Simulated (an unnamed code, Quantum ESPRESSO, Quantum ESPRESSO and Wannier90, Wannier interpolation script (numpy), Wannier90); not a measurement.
# Spin Hall response of Cr

Aim: the intrinsic spin Hall conductivity of Cr and its change with filling.

Calculated with Quantum ESPRESSO and Wannier90; PBE, plane waves, spinors with spin–orbit coupling; Wannier interpolation.

**1. Starting point**

The structure is cubic, space group Im-3m (No. 229). The conventional cell has a = 2.884 Å, b = 2.884 Å, c = 2.884 Å, α = 90.00°, β = 90.00°, γ = 90.00°. Nearest to Cr lie 8 Cr at 2.50 Å.

The cell is taken from the Crystallography Open Database. 

**2. SCF on spinors**

Anomalous and spin Hall currents need spin–orbit coupling here, so the states are spinors from the start. The run fixes the density and the energy scale for the windows of the Wannier step. With the coupling on, the direction of the moments lowers the symmetry and decides which components may be finite.

Starting order: parallel moments, majority spin along (0.00, 0.00, 1.00).

scf.in

```
&control
  calculation = 'scf', prefix = 'w', outdir = './tmp', pseudo_dir = './pseudo'
/
&system
  ibrav = 0, nat = 1, ntyp = 1
  ecutwfc = 80
  occupations = 'smearing', smearing = 'fd', degauss = 0.003675
  nbnd = 29
  noncolin = .true., lspinorb = .true.
  starting_magnetization(1) = 0.268, angle1(1) = 0.0000, angle2(1) = 0.0000
/
&electrons
  conv_thr = 1e-09, mixing_beta = 0.4, mixing_mode = 'local-TF', electron_maxstep = 100
/
CELL_PARAMETERS angstrom
 -1.44195000 1.44195000 1.44195000
 1.44195000 -1.44195000 1.44195000
 1.44195000 1.44195000 -1.44195000
ATOMIC_SPECIES
 Cr 1.0 Cr.upf
ATOMIC_POSITIONS crystal
 Cr 0.00000000 0.00000000 0.00000000
K_POINTS automatic
 7 7 7 0 0 0
```

Run with:

```sh
$ OMP_NUM_THREADS=1 mpirun -n 2 pw.x -nk 2 -in scf.in > scf.out
```

The program printed:

```text
[excerpt: banner, timings and solver notes left out]
Program PWSCF v.7.5 starts
     bravais-lattice index     =            0
     lattice parameter (alat)  =       4.7196  a.u.
     unit-cell volume          =      80.9296 (a.u.)^3
     number of atoms/cell      =            1
     number of atomic types    =            1
     number of electrons       =        14.00
     number of Kohn-Sham states=           29
     kinetic-energy cutoff     =      80.0000  Ry
     charge density cutoff     =     320.0000  Ry
     scf convergence threshold =      1.0E-09
     mixing beta               =       0.4000
     number of iterations used =            8  local-TF  mixing
     Exchange-correlation= PBE
                           (   1   4   3   4   0   0   0)
     Noncollinear calculation with spin-orbit
     celldm(1)=   4.719649  celldm(2)=   0.000000  celldm(3)=   0.000000
     celldm(4)=   0.000000  celldm(5)=   0.000000  celldm(6)=   0.000000
     crystal axes: (cart. coord. in units of alat)
               a(1) = (  -0.577350   0.577350   0.577350 )
               a(2) = (   0.577350  -0.577350   0.577350 )
               a(3) = (   0.577350   0.577350  -0.577350 )
     reciprocal axes: (cart. coord. in units 2 pi/alat)
               b(1) = ( -0.000000  0.866025  0.866025 )
               b(2) = (  0.866025 -0.000000  0.866025 )
               b(3) = (  0.866025  0.866025  0.000000 )
     PseudoPot. # 1 for Cr read from file:
     ./pseudo/Cr.upf
     Pseudo is Norm-conserving + core correction, Zval = 14.0
     Generated using ONCVPSP code by D. R. Hamann
     atomic species   valence    mass     pseudopotential
     Cr               14.00     1.00000     Cr( 1.00)
     16 Sym. Ops., with inversion, found
   Cartesian axes
     site n.     atom                  positions (alat units)
         1        Cr     tau(   1) = (   0.0000000   0.0000000   0.0000000  )
     number of k points=    40  Fermi-Dirac smearing, width (Ry)=  0.0037
                       cart. coord. in units 2pi/alat
        k(    1) = (   0.0000000   0.0000000   0.0000000), wk =   0.0029155
        k(    2) = (   0.1237179   0.1237179   0.0000000), wk =   0.0116618
        k(    3) = (   0.2474358   0.2474358   0.0000000), wk =   0.0116618
        k(    4) = (   0.3711537   0.3711537   0.0000000), wk =   0.0116618
        k(    5) = (   0.2474358   0.1237179   0.1237179), wk =   0.0466472
        k(    6) = (   0.3711537   0.2474358   0.1237179), wk =   0.0466472
        k(    7) = (   0.4948717   0.3711537   0.1237179), wk =   0.0233236
        k(    8) = (   0.4948717   0.2474358   0.2474358), wk =   0.0466472
[... cut ...]
          k = 0.0000 0.4949 0.0000 (   980 PWs)   bands (ev):
   -52.8421 -52.8413 -24.9688 -24.9685 -23.9846 -23.9841 -23.8857 -23.8857
    15.3323  15.3326  16.5824  16.5829  18.8017  18.8017  18.8469  18.8470
    19.9251  19.9260  21.9585  21.9590  35.0944  35.0944  35.2254  35.2254
    36.0773  36.0775  37.7074  37.7075  51.8394
          k =-0.1237 0.6186-0.0000 (   965 PWs)   bands (ev):
   -52.7917 -52.7909 -25.0632 -25.0629 -24.1026 -24.1023 -23.9397 -23.9395
    15.5040  15.5044  15.8133  15.8137  18.9440  18.9449  19.4348  19.4356
    21.1446  21.1456  24.7054  24.7058  30.0879  30.0884  32.7841  32.7845
    36.2039  36.2041  39.0786  39.0788  46.9772
          k = 0.6186-0.0000-0.1237 (   965 PWs)   bands (ev):
   -52.7917 -52.7909 -25.0632 -25.0629 -24.1027 -24.1022 -23.9398 -23.9393
    15.5040  15.5044  15.8133  15.8137  18.9440  18.9449  19.4348  19.4356
    21.1446  21.1456  24.7054  24.7058  30.0879  30.0884  32.7841  32.7845
    36.2039  36.2041  39.0786  39.0788  46.9772
          k =-0.0000 0.7423-0.0000 (   992 PWs)   bands (ev):
   -52.7479 -52.7470 -25.1171 -25.1168 -24.1103 -24.1098 -24.0899 -24.0899
    14.9518  14.9522  14.9534  14.9538  20.7174  20.7174  20.7627  20.7627
    21.0892  21.0902  27.2184  27.2187  29.9143  29.9143  30.0641  30.0641
    35.6234  35.6237  36.5501  36.5503  42.6968
     the Fermi energy is    18.9324 ev
!    total energy              =    -177.98083335 Ry
     estimated scf accuracy    <          2.6E-10 Ry
     smearing contrib. (-TS)   =      -0.00094804 Ry
     internal energy E=F+TS    =    -177.97988531 Ry
     The total energy is F=E-TS. E is the sum of the following terms:
     one-electron contribution =     -57.10792616 Ry
     hartree contribution      =      36.34316716 Ry
     xc contribution           =     -26.33101671 Ry
     ewald contribution        =    -130.88410961 Ry
     total magnetization       =     0.00     0.00     0.00 Bohr mag/cell
     absolute magnetization    =     0.00 Bohr mag/cell
     convergence has been achieved in  14 iterations
     XML data file, charge density, pseudopotentials, collected wavefunctions
     Called by init_run:
     Called by electrons:
     Called by c_bands:
     Called by *egterg:
     Called by h_psi:
                                        0.00s GPU  (     918 calls)
     General routines
     Parallel routines
=------------------------------------------------------------------------------=
   JOB DONE.
=------------------------------------------------------------------------------=
=------------------------------------------------------------------------------=
   JOB DONE.
=------------------------------------------------------------------------------=
```

The job ended after 22 s (2 MPI ranks of Arm Neoverse V2, shared host).

Numbers from this step:

```
Fermi energy           : 18.93 eV
magnetization          : 0, 0, 0 μB
absolute magnetization : 0 μB
```

Spin moment in the sphere by atom:

| atom | x (μB) | y (μB) | z (μB) | size |
| --- | --- | --- | --- | --- |
| Cr1 | 0.0000 | 0.0000 | 0.0006 | 0.0006 |

The moments are lost.

**3. States along a path**

A path that lies mostly off the mesh serves as the test of the interpolation.

bands.in

```
&control
  calculation = 'bands', prefix = 'w', outdir = './tmp', pseudo_dir = './pseudo', verbosity = 'low'
/
&system
  ibrav = 0, nat = 1, ntyp = 1
  ecutwfc = 80
  occupations = 'smearing', smearing = 'fd', degauss = 0.003675
  nbnd = 29
  noncolin = .true., lspinorb = .true.
  starting_magnetization(1) = 0.268, angle1(1) = 0.0000, angle2(1) = 0.0000
/
&electrons
  conv_thr = 1e-09, mixing_beta = 0.4, mixing_mode = 'local-TF', electron_maxstep = 100, diago_full_acc = .true.
/
CELL_PARAMETERS angstrom
 -1.44195000 1.44195000 1.44195000
 1.44195000 -1.44195000 1.44195000
 1.44195000 1.44195000 -1.44195000
ATOMIC_SPECIES
 Cr 1.0 Cr.upf
ATOMIC_POSITIONS crystal
 Cr 0.00000000 0.00000000 0.00000000
K_POINTS crystal_b
6
 0.00000000 0.00000000 0.00000000 10
 0.50000000 -0.50000000 0.50000000 10
 -0.00000000 0.00000000 0.50000000 10
 0.00000000 0.00000000 0.00000000 10
 0.25000000 0.25000000 0.25000000 10
 0.50000000 -0.50000000 0.50000000 10
```

Run with:

```sh
$ OMP_NUM_THREADS=1 mpirun -n 2 pw.x -nk 2 -in bands.in > bands.out
```

The program printed:

```text
[excerpt: banner, timings and solver notes left out]
[banner, memory and clock lines left out]
     bravais-lattice index     =            0
     lattice parameter (alat)  =       4.7196  a.u.
     unit-cell volume          =      80.9296 (a.u.)^3
     number of atoms/cell      =            1
     number of atomic types    =            1
     number of electrons       =        14.00
     number of Kohn-Sham states=           29
     kinetic-energy cutoff     =      80.0000  Ry
     charge density cutoff     =     320.0000  Ry
     Exchange-correlation= PBE
[...]
The potential is recalculated from file :
     ./tmp/w.save/charge-density
     Starting wfcs are   20 randomized atomic wfcs +    9 random wfcs
     Band Structure Calculation
MPI_ABORT was invoked on rank 1 in communicator MPI_COMM_WORLD
  Errorcode: 80
NOTE: invoking MPI_ABORT causes Open MPI to kill all MPI processes.
You may or may not see output from other processes, depending on
exactly when Open MPI kills them.
"abort". This may have caused other processes in the application to be
terminated by signals sent by prterun (as reported here).
"abort". This may have caused other processes in the application to be
terminated by signals sent by prterun (as reported here).
```

It took 12 s on 2 MPI ranks.

The run ended with an error.

**4. States on the Wannier mesh**

This interface needs every point of a uniform mesh, without symmetry, and many empty states for the outer window.

nscf.in

```
&control
  calculation = 'nscf', prefix = 'w', outdir = './tmp', pseudo_dir = './pseudo', verbosity = 'low'
/
&system
  ibrav = 0, nat = 1, ntyp = 1
  ecutwfc = 80
  occupations = 'smearing', smearing = 'fd', degauss = 0.003675
  nbnd = 46
  noncolin = .true., lspinorb = .true.
  starting_magnetization(1) = 0.268, angle1(1) = 0.0000, angle2(1) = 0.0000
  nosym = .true., noinv = .true.
/
&electrons
  conv_thr = 1e-09, mixing_beta = 0.4, mixing_mode = 'local-TF', electron_maxstep = 100, diago_full_acc = .true.
/
CELL_PARAMETERS angstrom
 -1.44195000 1.44195000 1.44195000
 1.44195000 -1.44195000 1.44195000
 1.44195000 1.44195000 -1.44195000
ATOMIC_SPECIES
 Cr 1.0 Cr.upf
ATOMIC_POSITIONS crystal
 Cr 0.00000000 0.00000000 0.00000000
K_POINTS crystal
343
 0.0000000000 0.0000000000 0.0000000000 0.00291545
 0.0000000000 0.0000000000 0.1428571429 0.00291545
 0.0000000000 0.0000000000 0.2857142857 0.00291545
 ... (the rest of the uniform mesh)
```

Run with:

```sh
$ OMP_NUM_THREADS=1 mpirun -n 2 pw.x -nk 2 -in nscf.in > nscf.out
```

The program printed:

```text
[excerpt: banner, timings and solver notes left out]
[banner, memory and clock lines left out]
     bravais-lattice index     =            0
     lattice parameter (alat)  =       4.7196  a.u.
     unit-cell volume          =      80.9296 (a.u.)^3
     number of atoms/cell      =            1
     number of atomic types    =            1
     number of electrons       =        14.00
     number of Kohn-Sham states=           46
     kinetic-energy cutoff     =      80.0000  Ry
     charge density cutoff     =     320.0000  Ry
[...]
new r_m :   0.4125 (alat units)  1.9469 (a.u.) for type    1
     The potential is recalculated from file :
     ./tmp/w.save/charge-density
     Starting wfcs are   20 randomized atomic wfcs +   26 random wfcs
     Band Structure Calculation
     End of band structure calculation
     Number of k-points >= 100: set verbosity='high' to print the bands.
     the Fermi energy is    18.9323 ev
     (compare with:    18.9324 eV, computed in scf)
     XML data file, pseudopotentials, collected wavefunctions
                                        0.00s GPU  (    5109 calls)
                                        0.00s GPU  (    5109 calls)
```

Wall time 2.5 min (2 MPI ranks).

**5. The interface to Wannier90**

Overlaps between neighbouring points give spreads and the position operator; the spin matrices serve the spin current.

pw2wan.in

```
&inputpp
  outdir = './tmp', prefix = 'w', seedname = 'w'
  write_mmn = .true., write_amn = .true., write_spn = .true., spn_formatted = .true.
/
```

Run with:

```sh
$ OMP_NUM_THREADS=1 mpirun -n 2 pw2wannier90.x -in pw2wan.in > pw2wannier90.out
```

The program printed:

```text
[excerpt: banner, timings and solver notes left out]
[banner, memory and clock lines left out]
     Reading nscf_save data
     ./tmp/w.save/
     IMPORTANT: XC functional enforced from input :
     Exchange-correlation= PBE
                           (   1   4   3   4   0   0   0)
     Any further DFT definition will be discarded
     Please, verify this is what you really want
     Reading collected, re-writing distributed wavefunctions
      Spin CASE ( non-collinear )
  Wannier mode is: standalone
  -----------------
  *** Reading nnkp
  -----------------
[...]
0.000000    0.000000    0.000000  0  1  1    1.000000
    0.000000    0.000000    0.000000  1  1  1    1.000000
[... cut ...]
  AMN calculated
  ---------------
  *** Compute  M
  ---------------
  Number of local k points =      343
     341     342     343
  MMN calculated
  ------------------
  *** Compute  Spin
  ------------------
  Number of local k points =      343
     341     342     343
  SPIN calculated
  *** Orbital terms are not computed
  *** SHC terms are not computed
  ----------------
  *** Write bands
  ----------------
  *** Plot info is not printed
  *** Parity info is not printed
  ------------
  *** Stop pp
  ------------
     Internal routines:
     Internal routines:
```

Run time: 50 s. Hardware: 2 MPI ranks.

**6. Wannier90**

The subspace is chosen for smoothness across the zone with the frozen states kept; with no localisation steps the functions are the projections of the trial orbitals on that subspace.

w.win

```
num_wann = 18
num_bands = 38
exclude_bands = 1-8
dis_win_max = 69.52
dis_froz_max = 21.93
dis_num_iter = 100
dis_conv_tol = 1e-7
dis_mix_ratio = 0.8
num_iter = 0
conv_tol = 1e-6
conv_window = 4
num_print_cycles = 50
guiding_centres = true
spinors = true
spn_formatted = true
write_u_matrices = true
begin projections
f=0.000000,0.000000,0.000000:s;p;d
end projections
begin unit_cell_cart
ang
 -1.44195000 1.44195000 1.44195000
 1.44195000 -1.44195000 1.44195000
 1.44195000 1.44195000 -1.44195000
end unit_cell_cart
begin atoms_frac
Cr 0.00000000 0.00000000 0.00000000
end atoms_frac
mp_grid = 7 7 7
begin kpoints
 0.0000000000 0.0000000000 0.0000000000
 0.0000000000 0.0000000000 0.1428571429
 0.0000000000 0.0000000000 0.2857142857
 ... (the rest of the uniform mesh)
end kpoints
```

Run with:

```sh
$ OMP_NUM_THREADS=1 mpirun -n 2 wannier90.x w > wannier90.out
```

The program printed:

```text
[excerpt: banners, tables of k-points and intermediate centres left out]
                                    SYSTEM
                                    ------
                              Lattice Vectors (Ang)
                    a_1    -1.441950   1.441950   1.441950
                    a_2     1.441950  -1.441950   1.441950
                    a_3     1.441950   1.441950  -1.441950
                   Unit Cell Volume:      11.99252  (Ang^3)
                        Reciprocal-Space Vectors (Ang^-1)
                    b_1    -0.000000   2.178711   2.178711
                    b_2     2.178711  -0.000000   2.178711
                    b_3     2.178711   2.178711  -0.000000
 *----------------------------------------------------------------------------*
 |   Site       Fractional Coordinate          Cartesian Coordinate (Ang)     |
 +----------------------------------------------------------------------------+
 | cr   1   0.00000   0.00000   0.00000   |    0.00000   0.00000   0.00000    |
 *----------------------------------------------------------------------------*
                                ------------
                                K-POINT GRID
                                ------------
             Grid size =  7 x  7 x  7      Total points =  343
 *---------------------------------- MAIN ------------------------------------*
 |  Number of Wannier Functions               :                18             |
 |  Number of Objective Wannier Functions     :                18             |
 |  Number of input Bloch states              :                38             |
 |  Output verbosity (1=low, 5=high)          :                 1             |
[... cut ...]
 |  Iter     Omega_I(i-1)      Omega_I(i)      Delta (frac.)    Time   |<-- DIS
 +---------------------------------------------------------------------+<-- DIS
[... further iterations ...]
             <<<      Delta < 1.000E-07  over  3 iterations     >>>
             <<< Disentanglement convergence criteria satisfied >>>
        Final Omega_I    11.17669271 (Ang^2)
 +----------------------------------------------------------------------------+
 Writing checkpoint file w.chk... done
 *------------------------------- WANNIERISE ---------------------------------*
[... further iterations ...]
 | Iter  Delta Spread     RMS Gradient      Spread (Ang^2)  |<-- CONV
 +--------------------------------------------------------------------+<-- CONV
 Initial State
      0     0.199E+02     0.0000000000       19.8756341452  <-- CONV
 Final State
  WF centre and spread    1  ( -0.000000, -0.000000,  0.000000 )     1.75762094
  WF centre and spread    2  ( -0.000000, -0.000000,  0.000000 )     1.75763138
  WF centre and spread    3  (  0.000000, -0.000000,  0.000000 )     1.69791025
  WF centre and spread    4  ( -0.000000, -0.000000, -0.000000 )     1.69791883
  WF centre and spread    5  ( -0.000000, -0.000000, -0.000000 )     1.69791058
  WF centre and spread    6  (  0.000000, -0.000000,  0.000000 )     1.69791912
  WF centre and spread    7  (  0.000000,  0.000000, -0.000000 )     1.69791058
  WF centre and spread    8  ( -0.000000,  0.000000,  0.000000 )     1.69791912
  WF centre and spread    9  ( -0.000000,  0.000000,  0.000000 )     0.63837678
  WF centre and spread   10  (  0.000000,  0.000000, -0.000000 )     0.63838711
  WF centre and spread   11  (  0.000000,  0.000000, -0.000000 )     0.60322317
  WF centre and spread   12  ( -0.000000, -0.000000,  0.000000 )     0.60323200
  WF centre and spread   13  (  0.000000, -0.000000, -0.000000 )     0.60322317
  WF centre and spread   14  (  0.000000, -0.000000, -0.000000 )     0.60323200
  WF centre and spread   15  ( -0.000000,  0.000000,  0.000000 )     0.63837677
  WF centre and spread   16  (  0.000000,  0.000000, -0.000000 )     0.63838716
  WF centre and spread   17  (  0.000000, -0.000000,  0.000000 )     0.60322320
  WF centre and spread   18  ( -0.000000, -0.000000,  0.000000 )     0.60323198
  Sum of centres and spreads (  0.000000,  0.000000,  0.000000 )    19.87563415
         Spreads (Ang^2)       Omega I      =    11.176692713
        ================       Omega D      =     0.000010705
                               Omega OD     =     8.698930727
    Final Spread (Ang^2)       Omega Total  =    19.875634145
 Writing checkpoint file w.chk... done
 *---------------------------------------------------------------------------*
 |                               PLOTTING                                    |
 *---------------------------------------------------------------------------*
 All done: wannier90 exiting
```

Numbers from this step:

| Quantity | Value |
| --- | --- |
| gauge-invariant spread | 11.18 Å² |
| diagonal spread | 1.07e-5 Å² |
| off-diagonal spread | 8.699 Å² |
| total spread | 19.88 Å² |

(Continued in part 2 of 2.)

[Logs and program files are shortened in this print: banners, set-up blocks, solver, clock and traceback lines can be left out without a mark of their own.]

[Logs are printed without paths, hosts, clocks, repeated set-up lines and the standing remarks that a program may print on its own settings, such as how far it seeks lower states.]

[Hosts, paths, dates, database ids (printed as entryN), source tags and the programs' standing remarks are cut or masked in the printed files.]

[Where a cell is said to come from a database of computed structures, the database is the Materials Project.]

[Lattice constants of own cells that a recipe calls measured were typed without a cited source.]
